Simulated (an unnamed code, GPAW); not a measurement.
# Cost against accuracy in the optics of Mn2ZnAsP (model structure), part 2 of 2

How far do the settings move the optical read-outs of Mn2ZnAsP (model structure)? The structure is a model built here, which may or may not match a known phase. It was built so: 1 of the 2 As atoms of the cell replaced by P in the P-3m1 structure of Mn2ZnAs2. The cell is first relaxed with the unnamed code.

GPAW 26.7.0; DFT, LDA, plane-wave PAW (GPAW data sets), scalar-relativistic, RPA, optical limit.

So far. Step 3 (Ground state): There are states at the Fermi level within the smearing, so the occupations stay smeared and the carriers get a Drude term.

### Step 7. One more variant

In this try the input is made faulty on purpose, to show what that does.

df.py

```python
from gpaw.response.df import DielectricFunction

df = DielectricFunction('full.gpw', frequencies={'type': 'nonlinear', 'domega0': 0.03, 'omega2': 8},
                        ecut=50,
                        eta=0.15,
                        nbands=50,
                        rate=0.1,
                        intraband=False,
                        txt='df.txt')
for direction in ['x']:
    df.get_dielectric_function(xc='RPA', direction=direction, filename=f'df_{direction}.csv')
```

On the command line:

```console
$ OMP_NUM_THREADS=1 python df.py
```

Numbers of over 12 decimals in the logs are rounded to 6 here.

Output:

```text
Using integrator: PointIntegrator
NonLinearFrequencyDescriptor(from 0.000 to 100.485 eV, 541 points)
Nonperiodic BCs:  [False False False]
Using integrator: PointIntegrator
NonLinearFrequencyDescriptor(from 0.000 to 100.485 eV, 541 points)
Nonperiodic BCs:  [False False False]

Calculating chi0 body with:
    Ground state adapter containing:
    Number of spins: 2
    Number of kpoints: 864
    Number of irreducible kpoints: 242
    Number of completely occupied states: 23
    Number of partially occupied states: 29

    Linear response parametrization:
    q_c: [0.0, 0.0, 0.0]
    Number of frequency points: 541
    Planewave cutoff: 50.0
    Number of bands: 50
    Number of planewaves: 55
    Broadening (eta): 0.15

Integrating chi0 body.

Symmetries of q_c:
    Direct symmetries (Uq -> q): 2
    Indirect symmetries (TUq -> q): 2
In total 4 allowed symmetries.

242 groups of equivalent kpoints. 71.990741% reduction.

Integral kind: spectral function

Calculating chi0 optical extensions with:
    Ground state adapter containing:
    Number of spins: 2
    Number of kpoints: 864
    Number of irreducible kpoints: 242
    Number of completely occupied states: 23
    Number of partially occupied states: 29

    Linear response parametrization:
    Number of frequency points: 541
    Planewave cutoff: 50.0
    Number of bands: 50
    Number of planewaves: 55
    Broadening (eta): 0.15
Integrating chi0 head and wings.

Symmetries of q_c:
    Direct symmetries (Uq -> q): 2
    Indirect symmetries (TUq -> q): 2
In total 4 allowed symmetries.

242 groups of equivalent kpoints. 71.990741% reduction.

Integral kind: spectral function wings
```

The run finished. A setting was moved off its sound value on purpose, so it serves as a test and not as the result.

The fault put into the input: the carriers' term left out of a metal.

The cure is to go back to the base run's input.

The runs together. Table of Im ε by photon energy; read off at these points:

```
photon energy (eV)  sound run  this run
               0.5       57.6      39.6
               1.0       33.6      31.2
               1.5       31.0      30.3
               2.0       23.0      22.7
               2.5       17.0      16.8
               3.0       13.4      13.3
               3.5       10.7      10.6
               4.0       8.78      8.74
               4.5       8.04      8.01
               5.0       7.81      7.79
               5.5       7.95      7.93
               6.0       7.62      7.61
               6.5       5.21      5.20
               7.0       4.10      4.09
               7.5       3.78      3.77
               8.0       5.03      5.02
               8.5       4.41      4.41
               9.0       4.20      4.20
               9.5       3.45      3.45
              10.0       3.11      3.11
              10.5       2.45      2.45
              11.0       2.16      2.16
              11.5       1.85      1.85
              12.0       1.69      1.69
              12.5       1.55      1.55
              13.0       1.43      1.43
              13.5       1.32      1.31
              14.0       1.15      1.15
              14.5       1.04      1.04
```

### Step 8. Broadening, 0.02 eV

Only the lines' width or shape changes, not the transitions.

Edit df.py of step 7 so:

```diff
@@ -4,6 +4,5 @@
                         ecut=50,
-                        eta=0.15,
+                        eta=0.02,
                         nbands=50,
                         rate=0.1,
-                        intraband=False,
                         txt='df.txt')
```

On the command line:

```console
$ OMP_NUM_THREADS=1 python df.py
```

Output:

```text
Using integrator: PointIntegrator
NonLinearFrequencyDescriptor(from 0.000 to 100.485 eV, 541 points)
Nonperiodic BCs:  [False False False]
Using integrator: PointIntegrator
NonLinearFrequencyDescriptor(from 0.000 to 100.485 eV, 541 points)
Nonperiodic BCs:  [False False False]
Using integrator: PointIntegrator

Calculating chi0 body with:
    Ground state adapter containing:
    Number of spins: 2
    Number of kpoints: 864
    Number of irreducible kpoints: 242
    Number of completely occupied states: 23
    Number of partially occupied states: 29

[...]
Integral kind: spectral function wings

Calculating drude chi0 with:
    Number of frequency points:541
    Plasma frequency decay rate: 0.1 eV

    Ground state adapter containing:
    Number of spins: 2
    Number of kpoints: 864
    Number of irreducible kpoints: 242
    Number of completely occupied states: 23
    Number of partially occupied states: 29

Symmetries of q_c:
    Direct symmetries (Uq -> q): 2
    Indirect symmetries (TUq -> q): 2
In total 4 allowed symmetries.

242 groups of equivalent kpoints. 71.990741% reduction.

Integral kind: intraband
Plasma frequency:
[[3.48-0.j 0.  +0.j 0.  +0.j]
 [0.  +0.j 3.48+0.j 0.01-0.j]
 [0.  +0.j 0.01-0.j 1.68-0.j]]
```

The Im ε has structure finer than the step of the table below, so its rows give means over 0.5 eV, whole bins alone (the curve runs from 0.305 to 15.0 eV). Peaks (eV: height): broadening, 0.02 eV 0.81: 42.2, 1.21: 40.6, 1.63: 37.0.

The runs together. Table of Im ε by photon energy; means over each step:

```
photon energy (eV)  base run  broadening, 0.02 eV
               1.0      34.1                 37.1
               1.5      30.5                 33.8
               2.0      23.0                 23.9
               2.5      17.1                 17.2
               3.0      13.3                 13.3
               3.5      10.6                 10.5
               4.0      8.88                 8.69
               4.5      8.03                 7.94
               5.0      7.83                 7.84
               5.5      7.93                 8.26
               6.0      7.42                 7.92
               6.5      5.27                 4.97
               7.0      4.12                 3.91
               7.5      3.89                 3.51
               8.0      4.92                 5.32
               8.5      4.51                 4.50
               9.0      4.18                 4.36
               9.5      3.49                 3.39
              10.0      3.07                 3.17
              10.5      2.47                 2.38
              11.0      2.16                 2.13
              11.5      1.88                 1.82
              12.0      1.71                 1.68
              12.5      1.54                 1.51
              13.0      1.43                 1.41
              13.5      1.31                 1.30
              14.0      1.15                 1.12
              14.5      1.04                 1.00
```

### Step 9. What came out

What this shows: The carriers' damping of 0.1 eV is typed, not computed; it shapes the response at the lowest energies. The magnetic state comes from one start and need not be the lowest. In this version of GPAW the matrix elements of the optical limit are incomplete, which can lower ε − 1 by up to a tenth where first-row anions or d states rule, and shift it by more in d metals. GPAW's carrier term has the form −ωp²/(ω + i·rate)², which damps like twice the rate and fails at low energy, so the curves leave the lowest energies out. In the base run the sum runs over mesh points 0.18 Å⁻¹ apart with no interpolation, so peaks are partly noise of the mesh, and the Drude plasma energy, a sum over the Fermi surface, isn't converged.

[Machine, clock and banner lines and Python warnings are left out of the logs.]

[Logs are printed without paths, hosts, clocks, repeated set-up lines and the standing remarks that a program may print on its own settings, such as how far it seeks lower states.]

[Hosts, paths, dates, database ids (printed as entryN), source tags and the programs' standing remarks are cut or masked in the printed files.]
